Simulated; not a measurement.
# Be with Ti on a Be site: unfolded bands

Aim: the bands of Be with Ti on a Be site unfolded onto the small cell's zone, to see what the defect does to them.

Calculated with an electronic-structure code; DFT, PBE, plane-wave PAW, default files, scalar-relativistic.

This is a report of a sequence of runs, with most program output left out.

### Step 1. The host crystal

It takes space group P6_3/mmc (No. 194, hexagonal). Conventional cell: a = 2.285 Å, b = 2.285 Å, c = 3.584 Å, α = 90.00°, β = 90.00°, γ = 120.00°. Nearest to Be lie 12 Be at 2.23 to 2.29 Å.

### Step 2. The host crystal

The perfect host is the reference for the supercell.

File input.yaml:

```yaml
crystal:
  lattice:
    - [2.2853, 0.0, 0.0]
    - [-1.14265, 1.9791278553, 0.0]
    - [0.0, 0.0, 3.5842]
  atoms:
    - { symbol: Be, position: [0.6666666667, 0.3333333333, 0.75] }
    - { symbol: Be, position: [0.3333333333, 0.6666666667, 0.25] }
kpoints:
  mp_grid: { grid: [12, 12, 6] }
scf:
  occupations: { method: fermi_dirac, width: 0.05 }
  n_extra_bands: 4
hamiltonian:
  xc: pbe
  pseudopotentials: { kind: paw }
output:
  forces: true
  stress: true
```

The run is started by

```console
> dft run input.yaml --threads 2 --pin off --max-ram 6144MiB --backend cpu --events-out ev --progress --plain --runs-dir out
```

It took 0.43 s on 2 threads of Arm Neoverse V1, shared host; peak memory 0.24 GiB; 0.73 s of CPU time.

Numbers from this step:

```yaml
free_energy: -185.5278 eV
energy_at_zero_smearing: -185.5271 eV
smearing_term_ts: 0.001484 eV
fermi_energy: 8.328 eV
symmetry_operations: 24
pressure: -2.942 GPa
```

At -2.9 GPa the cell is away from the equilibrium volume of this level: left free, it would shrink.

### Step 3. Relaxing the atoms

System of this step: TiBe23. The cell holds 24 atoms: 23 Be and 1 Ti. Cell: a = 5.808 Å, b = 5.808 Å, c = 5.808 Å, α = 94.1°, β = 94.1°, γ = 85.9°. It derives from Be. How the cell was made: dopant; site: Be; dopant: Ti. Nearest the centre at fractional (0.583, 0.917, 0.750): Ti14 at 0.00 Å, Be11 at 2.23 Å, Be9 at 2.23 Å, Be5 at 2.23 Å, Be1 at 2.23 Å, Be12 at 2.23 Å, Be2 at 2.23 Å, Be18 at 2.29 Å.

Atoms near a foreign or missing neighbour move off the ideal sites, so they are relaxed first.

File input.yaml:

```yaml
crystal:
  lattice:
    - [-4.5706, 0.0, -3.5842]
    - [2.2853, -3.9582557106, -3.5842]
    - [-2.2853, -3.9582557106, 3.5842]
  atoms:
    - { symbol: Be, position: [0.4166666667, 0.5833333334, 0.75] }
    - { symbol: Be, position: [0.25, 0.9166666667, 0.9166666667] }
    - { symbol: Be, position: [0.75, 0.4166666667, 0.9166666667] }
    - { symbol: Be, position: [0.25, 0.4166666667, 0.4166666667] }
    - { symbol: Be, position: [0.9166666667, 0.0833333334, 0.75] }
    - { symbol: Be, position: [0.4166666667, 0.0833333334, 0.25] }
    - { symbol: Be, position: [0.0833333333, 0.75, 0.5833333333] }
    - { symbol: Be, position: [0.9166666667, 0.5833333334, 0.25] }
    - { symbol: Be, position: [0.5833333333, 0.25, 0.5833333333] }
    - { symbol: Be, position: [0.0833333333, 0.25, 0.0833333333] }
    - { symbol: Be, position: [0.75, 0.9166666667, 0.4166666667] }
    - { symbol: Be, position: [0.5833333333, 0.75, 0.0833333333] }
    - { symbol: Be, position: [0.75, 0.5833333333, 0.5833333333] }
    - { symbol: Ti, position: [0.5833333334, 0.9166666667, 0.75] }
    - { symbol: Be, position: [0.0833333334, 0.4166666667, 0.75] }
    - { symbol: Be, position: [0.5833333334, 0.4166666667, 0.25] }
    - { symbol: Be, position: [0.25, 0.0833333333, 0.5833333333] }
    - { symbol: Be, position: [0.75, 0.0833333333, 0.0833333333] }
    - { symbol: Be, position: [0.4166666667, 0.75, 0.4166666667] }
    - { symbol: Be, position: [0.25, 0.5833333333, 0.0833333333] }
    - { symbol: Be, position: [0.9166666667, 0.25, 0.4166666667] }
    - { symbol: Be, position: [0.4166666667, 0.25, 0.9166666667] }
    - { symbol: Be, position: [0.0833333334, 0.9166666667, 0.25] }
    - { symbol: Be, position: [0.9166666667, 0.75, 0.9166666667] }
kpoints:
  mp_grid: { grid: [6, 6, 6] }
scf:
  occupations: { method: fermi_dirac, width: 0.05 }
  n_extra_bands: 25
hamiltonian:
  xc: pbe
  pseudopotentials: { kind: paw }
output:
  forces: true
relax:
  f_tol: 0.04
  max_steps: 40
```

Elapsed: 69 s, on 2 threads; peak memory 0.58 GiB; 2.3 min of CPU time.

Relaxation path:

```csv
step,energy less that of the first step (eV),largest force component (eV/Å)
1,0.0000,1.0258
2,-0.7061,0.4004
3,-0.8175,0.2631
4,-0.8614,0.0223
5,-0.8614,0.0223
```

The run keeps the 6 symmetry operations that it works with, so distortions that break them were not tested.

The atoms that moved most (Å):

| atom | dx | dy | dz | length |
| --- | --- | --- | --- | --- |
| Be1 | 0.074 | 0.057 | 0.081 | 0.124 |
| Be12 | -0.087 | 0.036 | 0.081 | 0.124 |
| Be11 | -0.074 | 0.057 | -0.081 | 0.124 |
| Be2 | 0.013 | -0.093 | 0.081 | 0.124 |
| Be9 | 0.087 | 0.036 | -0.081 | 0.124 |
| Be5 | -0.013 | -0.093 | -0.081 | 0.124 |
| Be22 | 0.105 | -0.035 | 0.041 | 0.118 |
| Be17 | 0.083 | -0.073 | -0.041 | 0.118 |

The relaxed structure:

```cif
data_structure
_symmetry_space_group_name_H-M 'P 1'
_symmetry_Int_Tables_number 1
_cell_length_a 5.8083
_cell_length_b 5.8083
_cell_length_c 5.8083
_cell_angle_alpha 94.082
_cell_angle_beta 94.082
_cell_angle_gamma 85.918
_cell_volume 194.53
loop_
_atom_site_label
_atom_site_type_symbol
_atom_site_fract_x
_atom_site_fract_y
_atom_site_fract_z
_atom_site_occupancy
Be1 Be 0.39827 0.57397 0.74485 1
Be2 Be 0.24064 0.92182 0.93507 1
Be3 Be 0.73550 0.41667 0.90217 1
Be4 Be 0.24040 0.41667 0.40706 1
Be5 Be 0.92603 0.10173 0.75515 1
Be6 Be 0.43116 0.06884 0.25000 1
Be7 Be 0.08333 0.76450 0.59783 1
Be8 Be 0.92627 0.57373 0.25000 1
Be9 Be 0.57818 0.25936 0.56493 1
Be10 Be 0.08333 0.25960 0.09294 1
Be11 Be 0.76840 0.91152 0.40730 1
Be12 Be 0.58848 0.73160 0.09270 1
Be13 Be 0.75053 0.57502 0.56424 1
Ti14 Ti 0.58333 0.91667 0.75000 1
Be15 Be 0.07729 0.42271 0.75000 1
Be16 Be 0.58333 0.41063 0.24396 1
Be17 Be 0.24168 0.10243 0.58280 1
Be18 Be 0.76909 0.08386 0.09165 1
Be19 Be 0.41614 0.73091 0.40835 1
Be20 Be 0.24949 0.58282 0.08384 1
Be21 Be 0.91718 0.25051 0.41616 1
Be22 Be 0.39757 0.25832 0.91720 1
Be23 Be 0.08937 0.91667 0.25604 1
Be24 Be 0.92498 0.74947 0.93576 1
```

Numbers from this step:

| Quantity | Value |
| --- | --- |
| free energy | -4630.7258 eV |
| energy at zero smearing | -4630.6987 eV |
| smearing term TS | 0.05424 eV |
| Fermi energy | 8.734 eV |
| symmetry operations | 6 |

The relaxation ends 36 meV an atom lower, with a largest force component of 0.022 eV/Å.

### Step 4. Unfolding onto the small cell

The supercell folds the bands of 12 small cells together. Projecting each state on the small cell's wave vectors undoes that and gives the initial-state part of what angle-resolved photoemission maps, without matrix elements.

File input.yaml:

```yaml
crystal:
  lattice:
    - [-4.5706, 0.0, -3.5842]
    - [2.2853, -3.9582557106, -3.5842]
    - [-2.2853, -3.9582557106, 3.5842]
  atoms:
    - { symbol: Be, position: [0.3982656465, 0.5739686705, 0.7448498909] }
    - { symbol: Be, position: [0.2406353372, 0.9218167757, 0.9350676869] }
    - { symbol: Be, position: [0.7355047024, 0.4166666667, 0.9021713691] }
    - { symbol: Be, position: [0.2403976182, 0.4166666667, 0.4070642849] }
    - { symbol: Be, position: [0.9260313295, 0.1017343535, 0.7551501091] }
    - { symbol: Be, position: [0.4311619642, 0.0688380358, 0.25] }
    - { symbol: Be, position: [0.0833333333, 0.7644952976, 0.5978286309] }
    - { symbol: Be, position: [0.9262690484, 0.5737309516, 0.25] }
    - { symbol: Be, position: [0.5781832243, 0.2593646628, 0.5649323131] }
    - { symbol: Be, position: [0.0833333333, 0.2596023818, 0.0929357151] }
    - { symbol: Be, position: [0.7684010202, 0.9115165576, 0.4073020038] }
    - { symbol: Be, position: [0.5884834424, 0.7315989798, 0.0926979962] }
    - { symbol: Be, position: [0.7505314323, 0.575017943, 0.5642412233] }
    - { symbol: Ti, position: [0.5833333333, 0.9166666667, 0.75] }
    - { symbol: Be, position: [0.0772925705, 0.4227074295, 0.75] }
    - { symbol: Be, position: [0.5833333333, 0.4106259038, 0.2439592372] }
    - { symbol: Be, position: [0.2416846096, 0.1024254434, 0.582801901] }
    - { symbol: Be, position: [0.7690921101, 0.0838647656, 0.0916487237] }
    - { symbol: Be, position: [0.4161352344, 0.7309078899, 0.4083512763] }
    - { symbol: Be, position: [0.2494891494, 0.5828224828, 0.0838441839] }
    - { symbol: Be, position: [0.9171775172, 0.2505108506, 0.4161558161] }
    - { symbol: Be, position: [0.3975745566, 0.2583153904, 0.917198099] }
    - { symbol: Be, position: [0.0893740962, 0.9166666667, 0.2560407628] }
    - { symbol: Be, position: [0.924982057, 0.7494685677, 0.9357587767] }
kpoints:
  mp_grid: { grid: [6, 6, 6] }
scf:
  occupations: { method: fermi_dirac, width: 0.05 }
  n_extra_bands: 25
hamiltonian:
  xc: pbe
  pseudopotentials: { kind: paw }
output:
  forces: true
  stress: true
  dos:
    projected:
      site_lists:
        Be1: [0, 1, 4, 8, 10, 11]
        Be3: [2, 5, 6]
        Be4: [3, 7, 9]
        Be13: [12, 16, 17, 18, 21, 23]
        Ti14: [13]
        Be15: [14, 15, 22]
        Be20: [19, 20]
    de: 0.05
    e_range: [-30, 12]
    method: { smearing: { sigma: 0.1, scheme: gaussian } }
  eigenstates:
    kpoints:
      - [0.0, 0.0, 0.0]
      - [-0.1, 0.0, -0.1]
      - [-0.2, 0.0, -0.2]
      - [-0.3, 0.0, -0.3]
      - [-0.4, 0.0, -0.4]
      - [-0.5, 0.0, -0.5]
      # [... 36 more points ...]
      - [-0.22222167, -0.055555, 0.22222333]
      - [-0.166666, -0.166666, 0.166668]
    e_range: [-9.0, 4.0]
    unfold: { supercell_matrix: [[-2, 0, -1], [0, -2, -1], [-2, -2, 1]] }
  write_density: true
  write_potential: true
  elf: true
  volumetric_format: npy
```

Run time: 63 s. Hardware: 2 threads; peak memory 0.69 GiB; 2.1 min of CPU time.

This step gave:

```
pressure                                       : 6.464 GPa
zero of energy                                 : Fermi level
share of occupied states in no projected shell : 0.3253 of the occupied states in the window
DOS at the Fermi level                         : 6.791 states/eV/cell
```

A(k,E), total over k along the path and E. Zero: Fermi level.

Values in eV⁻¹, 12 rows by 16 columns, each cell a mean:
```
0.30 0.21 0.17 0.34 0.33 0.13 0.40 0.19 0.30 0.23 0.04 0.03 0.12 0.41 0.31 0.16
0.08 0.17 0.23 0.20 0.19 0.15 0.43 0.28 0.09 0.07 0.01 0.02 0.07 0.28 0.37 0.48
0.23 0.29 0.41 0.20 0.17 0.28 0.59 0.29 0.25 0.16 0.04 0.07 0.10 0.33 0.33 0.55
0.26 0.18 0.51 0.12 0.15 0.37 0.46 0.30 0.23 0.12 0.05 0.06 0.08 0.36 0.59 0.67
0.11 0.26 0.43 0.11 0.10 0.60 0.37 0.25 0.13 0.08 0.04 0.03 0.05 0.18 0.23 0.81
0.10 0.25 0.19 0.27 0.36 0.70 0.10 0.37 0.11 0.05 0.03 0.02 0.04 0.15 0.40 0.77
0.26 0.44 0.08 0.46 0.55 0.48 0.11 0.22 0.35 0.08 0.02 0.02 0.05 0.52 0.96 0.24
0.46 0.12 0.05 0.32 0.56 0.22 0.14 0.06 0.39 0.18 0.01 0.03 0.12 0.80 0.35 0.08
0.17 0.04 0.05 0.46 0.21 0.05 0.23 0.03 0.12 0.23 0.01 0.03 0.43 0.31 0.05 0.04
0.03 0.03 0.17 0.17 0.05 0.02 0.23 0.04 0.03 0.23 0.03 0.08 0.69 0.04 0.02 0.02
0.02 0.01 0.28 0.06 0.02 0.02 0.18 0.08 0.02 0.14 0.16 0.41 0.44 0.02 0.02 0.01
0.01 0.02 0.29 0.02 0.01 0.01 0.09 0.21 0.02 0.09 0.48 1.01 0.06 0.02 0.01 0.01
```
Columns: k along the path (Å⁻¹) from 0 to 7.72 (not evenly spaced); rows upwards: E (eV) from -8.7 to 3.59.

Peaks of A(k,E) at the labelled points: for each region the eleven nearest the zero at most, each over 6 % of that point's highest, less those above the energy where the solved bands run out; weight and spread sum the levels within three half widths or 0.3 eV, so near peaks share levels. Peaks of the spectral function, the first 40 of 43 rows:

```csv
point,weight on,E (eV),A (1/eV),weight near the peak,rms spread of levels (eV)
Γ,total,-4.74,0.672,0.421,0.083
Γ,total,-3.64,0.922,0.571,0.065
Γ,total,-2.78,0.127,0.051,0.18
Γ,total,-1.38,0.224,0.136,0.13
Γ,total,-0.66,0.089,0.025,0.015
Γ,total,0.44,0.788,0.543,0.162
Γ,total,2.36,0.137,0.06,0
Γ,total,3.28,0.647,0.411,0.091
M,total,-5.1,0.794,0.604,0.244
M,total,-4.48,0.983,0.745,0.241
M,total,-3.18,1.01,0.824,0.212
M,total,-2.8,0.578,0.809,0.199
M,total,-1.84,0.128,0.056,0.177
M,total,-0.66,0.134,0.067,0.015
M,total,0.94,0.355,0.248,0.193
M,total,2.34,0.325,0.179,0
M,total,3.26,0.449,0.227,0.019
K,total,-4,0.134,0.047,0.024
K,total,-3.24,0.533,0.304,0.097
K,total,-2.38,0.983,1.06,0.294
K,total,-1.82,1.224,1.747,0.394
K,total,-1.42,1.482,1.444,0.239
K,total,-0.76,0.478,0.379,0.285
K,total,0.12,0.458,0.332,0.188
K,total,1.06,0.346,0.223,0.207
K,total,2.02,0.115,0.067,0.144
A,total,-7.4,0.274,0.154,0
A,total,-1.1,0.077,0.051,0.1
A,total,-0.04,0.064,0.032,0
A,total,0.7,0.104,0.062,0.028
A,total,3.02,0.055,0.05,0.21
L,total,-3.56,2.257,1.778,0.141
L,total,-2.2,0.235,0.123,0.263
L,total,-1.1,0.434,0.263,0.09
L,total,-0.04,0.77,0.428,0
L,total,0.66,0.792,0.45,0.02
L,total,1.72,0.519,0.29,0
L,total,3.08,0.674,0.536,0.161
H,total,-2.16,0.834,0.632,0.259
H,total,-1.54,0.523,0.889,0.476
```

The DOS has structure finer than the step of the table below, so its rows give means over 0.5 eV, whole bins alone (the curve runs from -12.8 to 6.62 eV). Peaks (eV: height): total -3.58: 8.87, 0.72: 9.29, 3.42: 10.0, 5.83: 9.88; Be 2s -6.47: 5.21, -5.97: 5.37, -5.28: 5.10, -4.78: 5.26; Be 2p* 3.42: 6.22, 5.53: 5.97, 5.83: 7.33, 6.22: 6.49; Ti 3d -0.88: 1.53, -0.07: 2.73, 0.72: 3.48, 3.33: 0.914; Ti 4s -5.38: 0.261, -4.67: 0.309, -3.58: 0.340, -2.67: 0.245.

* holds the states left over by the projection beside any projected weight of its own, shared among the starred shells. Table of DOS by E, zero at the Fermi level; means over each step; values in states/eV/cell:

```
E (eV)    total    Be 2s   Be 2p*    Ti 3d   Ti 4s   Ti 4p*
 -12.0        0        0        0        0       0        0
 -11.5  0.00119  0.00111   9.4e-6        0  7.0e-5   5.4e-7
 -11.0    0.537    0.503  0.00487   4.8e-5  0.0280   5.9e-4
 -10.5     1.68     1.60   0.0198  0.00101  0.0541  0.00398
 -10.0     1.98     1.88   0.0300  0.00441  0.0602  0.00531
  -9.5     2.75     2.60   0.0539  0.00996  0.0791  0.00956
  -9.0     2.82     2.65   0.0708   0.0189  0.0719  0.00976
  -8.5     3.39     3.13    0.108   0.0312  0.0984   0.0133
  -8.0     3.37     3.10    0.138   0.0424  0.0779   0.0139
  -7.5     4.32     3.88    0.229   0.0721   0.113   0.0192
  -7.0     3.84     3.37    0.266   0.0718   0.112   0.0177
  -6.5     4.68     3.97    0.426    0.103   0.152   0.0279
  -6.0     5.31     4.32    0.634    0.130   0.184   0.0363
  -5.5     4.77     3.60    0.798    0.167   0.158   0.0429
  -5.0     6.26     4.39     1.39    0.244   0.174   0.0696
  -4.5     6.49     3.91     1.99    0.295   0.197   0.0950
  -4.0     6.25     2.91     2.59    0.453   0.173    0.118
  -3.5     6.92     2.67     3.38    0.472   0.250    0.152
  -3.0     6.28     2.16     3.23    0.587   0.163    0.145
  -2.5     6.69     1.84     3.97    0.548   0.161    0.176
  -2.0     6.09     1.66     3.41    0.765   0.106    0.153
  -1.5     4.79     1.08     2.77    0.718   0.107    0.123
  -1.0     5.07    0.834     2.90     1.15  0.0507    0.129
  -0.5     2.98    0.404     1.59    0.898  0.0203   0.0700
   0.0     5.86     1.12     2.41     2.20  0.0252    0.106
   0.5     6.91     1.40     2.85     2.50  0.0456    0.125
   1.0     6.25     1.26     2.95     1.87  0.0499    0.130
   1.5     3.20    0.901     1.86    0.344  0.0134   0.0818
   2.0     5.48     1.56     3.39    0.363  0.0242    0.149
   2.5     6.15     1.62     3.84    0.471  0.0602    0.168
   3.0     6.75     1.76     4.08    0.632  0.0983    0.179
   3.5     8.83     2.17     5.48    0.802   0.132    0.240
   4.0     6.23     1.23     4.27    0.486  0.0587    0.186
   4.5     5.23     1.02     3.57    0.434  0.0463    0.156
   5.0     6.61     1.16     4.76    0.449  0.0361    0.208
   5.5     7.20     1.24     5.25    0.450  0.0248    0.229
   6.0     7.88     1.39     5.85    0.349  0.0380    0.255
```

Sums over each group's atoms; a table of it gives point samples, which can step over narrow peaks. DOS of the group against E, zero at the Fermi level; 7 of 8 lines; values in states/eV:

```
E (eV)  Be1: Be 2s  Be13: Be 2s  Ti14: Ti 3d  Be4: Be 2s  Be15: Be 2s  Be3: Be 2s  Be20: Be 2s
   -12           0            0            0           0            0           0            0
   -11       0.110        0.116       3.0e-5      0.0903       0.0851      0.0630       0.0589
   -10       0.402        0.428      0.00478       0.354        0.324       0.232        0.233
    -9       0.605        0.629       0.0192       0.386        0.443       0.354        0.241
    -8       0.740        0.758       0.0413       0.404        0.390       0.436        0.289
    -7       0.821        0.871       0.0718       0.496        0.455       0.485        0.274
    -6        1.18         1.15        0.134       0.630        0.646       0.648        0.401
    -5        1.07         1.08        0.234       0.492        0.581       0.537        0.384
    -4       0.915        0.905        0.469       0.337        0.313       0.274        0.277
    -3       0.606        0.571        0.616       0.269        0.306       0.235        0.180
    -2       0.464        0.408        0.765       0.270        0.176       0.224       0.0937
    -1       0.178        0.220         1.21       0.158        0.166      0.0548       0.0741
     0       0.310        0.171         2.29       0.259        0.148       0.156        0.106
     1       0.282        0.340         1.86       0.153        0.148       0.218        0.153
     2       0.322        0.420        0.349       0.223        0.269       0.389       0.0723
     3       0.490        0.418        0.618       0.203        0.177       0.253        0.125
     4       0.294        0.323        0.460       0.122        0.132       0.153        0.153
     5       0.267        0.335        0.463       0.130        0.176       0.194        0.103
     6       0.309        0.406        0.327       0.174        0.133       0.194       0.0992
```

This run's widths, added to any smearing of the DOS itself: Gaussian 0.2 eV, Lorentzian 0.05 eV. Intensity against binding energy, zero at the Fermi level; values in % of the maximum within 13 eV:

```csv
binding energy (eV),21.2 eV,40.8 eV,1486.7 eV,8047.8 eV,9251.7 eV
-1.0,0.600,0.527,0.428,0.233,0.228
-0.5,1.46,1.35,0.986,0.429,0.414
0.0,67.6,67.8,43.7,12.1,11.3
0.5,50.7,47.2,31.1,10.8,10.2
1.0,83.2,72.7,52.1,23.5,22.7
1.5,65.6,51.1,46.3,34.8,34.7
2.0,79.4,59.8,56.5,40.4,40.0
2.5,76.8,51.3,57.0,52.6,52.8
3.0,80.8,57.5,65.8,57.6,57.5
3.5,80.3,53.1,75.4,80.9,81.6
4.0,79.1,54.7,74.3,68.0,67.9
4.5,74.9,49.6,80.1,75.6,75.3
5.0,71.8,48.2,80.0,70.1,69.3
5.5,56.6,38.1,68.1,63.3,62.9
6.0,68.7,45.7,87.4,83.4,82.9
6.5,61.0,40.8,78.4,72.8,72.2
7.0,49.1,32.7,63.4,57.7,57.1
7.5,51.2,34.1,66.4,59.2,58.5
8.0,40.2,26.6,52.1,45.3,44.6
8.5,40.5,26.6,54.6,50.3,49.8
9.0,34.3,22.4,45.8,40.8,40.3
9.5,34.2,22.2,46.5,42.5,42.0
10.0,25.0,16.2,34.5,32.4,32.1
10.5,19.3,12.5,27.2,26.0,25.8
11.0,6.64,4.30,10.1,11.0,11.0
11.5,-,0.256,0.520,0.503,0.500
12.0,-,0.145,0.278,0.259,0.257
12.5,-,0.104,0.193,0.178,0.176
```

Maxima picked by a test of local sharpness, so broad peaks and shoulders can be missing; peaks within 0.45 eV of a curve's cut are left out. Valence peaks, by row, the first 40 of 70 rows:

| photon energy (eV) | binding energy (eV) | height (% of the maximum within 13 eV) | main shell | its share (%) |
| --- | --- | --- | --- | --- |
| 21.2 | 9.4 | 35.13 | Be 2s | 96.7 |
| 21.2 | 8.2 | 46.29 | Be 2s | 93.27 |
| 21.2 | 7.35 | 56.29 | Be 2s | 89.55 |
| 21.2 | 6.4 | 64.67 | Be 2s | 85.26 |
| 21.2 | 6 | 69.91 | Be 2s | 82.74 |
| 21.2 | 5.25 | 75.02 | Be 2s | 73.6 |
| 21.2 | 4.7 | 86.91 | Be 2s | 66.87 |
| 21.2 | 3.95 | 80.03 | Be 2s | 46.45 |
| 21.2 | 3.6 | 89.23 | Be 2s | 42.6 |
| 21.2 | 3 | 81.69 | Ti 3d | 34.13 |
| 21.2 | 2.65 | 78.54 | Be 2p* | 39.26 |
| 21.2 | 2.15 | 85.52 | Ti 3d | 38.13 |
| 21.2 | 0.9 | 90.78 | Ti 3d | 63.97 |
| 21.2 | 0.1 | 100 | Ti 3d | 76.2 |
| 40.8 | 10 | 16.42 | Be 2s | 96.98 |
| 40.8 | 9.4 | 22.81 | Be 2s | 96.01 |
| 40.8 | 8.2 | 30.48 | Be 2s | 91.34 |
| 40.8 | 7.35 | 37.51 | Be 2s | 86.63 |
| 40.8 | 6.45 | 43.17 | Be 2s | 82.44 |
| 40.8 | 6 | 46.5 | Be 2s | 80.2 |
| 40.8 | 5.25 | 50.84 | Be 2s | 70.02 |
| 40.8 | 4.7 | 57.75 | Be 2s | 64.88 |
| 40.8 | 3.95 | 55.45 | Ti 3d | 45.6 |
| 40.8 | 3.65 | 59.22 | Ti 3d | 44.73 |
| 40.8 | 3 | 58.16 | Ti 3d | 56.69 |
| 40.8 | 2.1 | 62.18 | Ti 3d | 63.77 |
| 40.8 | 0.85 | 81.8 | Ti 3d | 85.13 |
| 40.8 | 0.1 | 100 | Ti 3d | 90.1 |
| 1487 | 9.45 | 47.42 | Be 2s | 86.52 |
| 1487 | 8.25 | 61.59 | Be 2s | 84.73 |
| 1487 | 7.35 | 74.79 | Be 2s | 81.38 |
| 1487 | 6.45 | 82.39 | Be 2s | 80.89 |
| 1487 | 6.05 | 89.45 | Be 2s | 78.35 |
| 1487 | 5.3 | 89.66 | Be 2s | 73.71 |
| 1487 | 4.7 | 100 | Be 2s | 70.18 |
| 1487 | 4 | 75.1 | Be 2s | 60.67 |
| 1487 | 3.6 | 83.82 | Be 2s | 54.76 |
| 1487 | 3 | 66.35 | Be 2s | 49.77 |
| 1487 | 2.15 | 60.44 | Be 2s | 47.16 |
| 1487 | 1.25 | 48.14 | Ti 3d | 52.17 |

Shapes are the site's partial DOS without matrix elements, which overweights lines from ligand s bands. Intensity, Ti L-alpha against emission energy less the core level's binding energy, zero at the Fermi level; read off at these points:

| emission energy less the core level's binding energy (eV) | intensity, Ti L-alpha (% of the unpolarised maximum) |
| --- | --- |
| -12.50 | 0.152 |
| -12.00 | 0.174 |
| -11.50 | 0.203 |
| -11.00 | 0.257 |
| -10.50 | 0.411 |
| -10.00 | 0.768 |
| -9.50 | 1.33 |
| -9.00 | 2.21 |
| -8.50 | 3.38 |
| -8.00 | 4.71 |
| -7.50 | 6.79 |
| -7.00 | 7.80 |
| -6.50 | 10.3 |
| -6.00 | 13.0 |
| -5.50 | 17.1 |
| -5.00 | 23.7 |
| -4.50 | 29.7 |
| -4.00 | 40.9 |
| -3.50 | 46.1 |
| -3.00 | 52.8 |
| -2.50 | 55.6 |
| -2.00 | 67.5 |
| -1.50 | 72.4 |
| -1.00 | 96.2 |
| -0.88 | 99.6 |
| -0.50 | 94.1 |
| 0.00 | 77.6 |
| 0.50 | 12.9 |
| 1.00 | 3.56 |

Shapes are the site's partial DOS without matrix elements, which overweights lines from ligand s bands. Emission peaks, by row:

```csv
line,energy (eV),height (%)
Ti L-alpha,-0.85,100
Ti L-alpha,-0.25,97
```

(Continued in part 2 of 2.)

[Logs are printed without paths, hosts, clocks, repeated set-up lines and the standing remarks that a program may print on its own settings, such as how far it seeks lower states.]

[Hosts, paths, dates, database ids (printed as entryN), source tags and the programs' standing remarks are cut or masked in the printed files.]

[Maps of the electrostatic potential energy from the program leave out the sawtooth potential of an applied field or a dipole correction, so their vacuum need not be flat; work functions include it.]
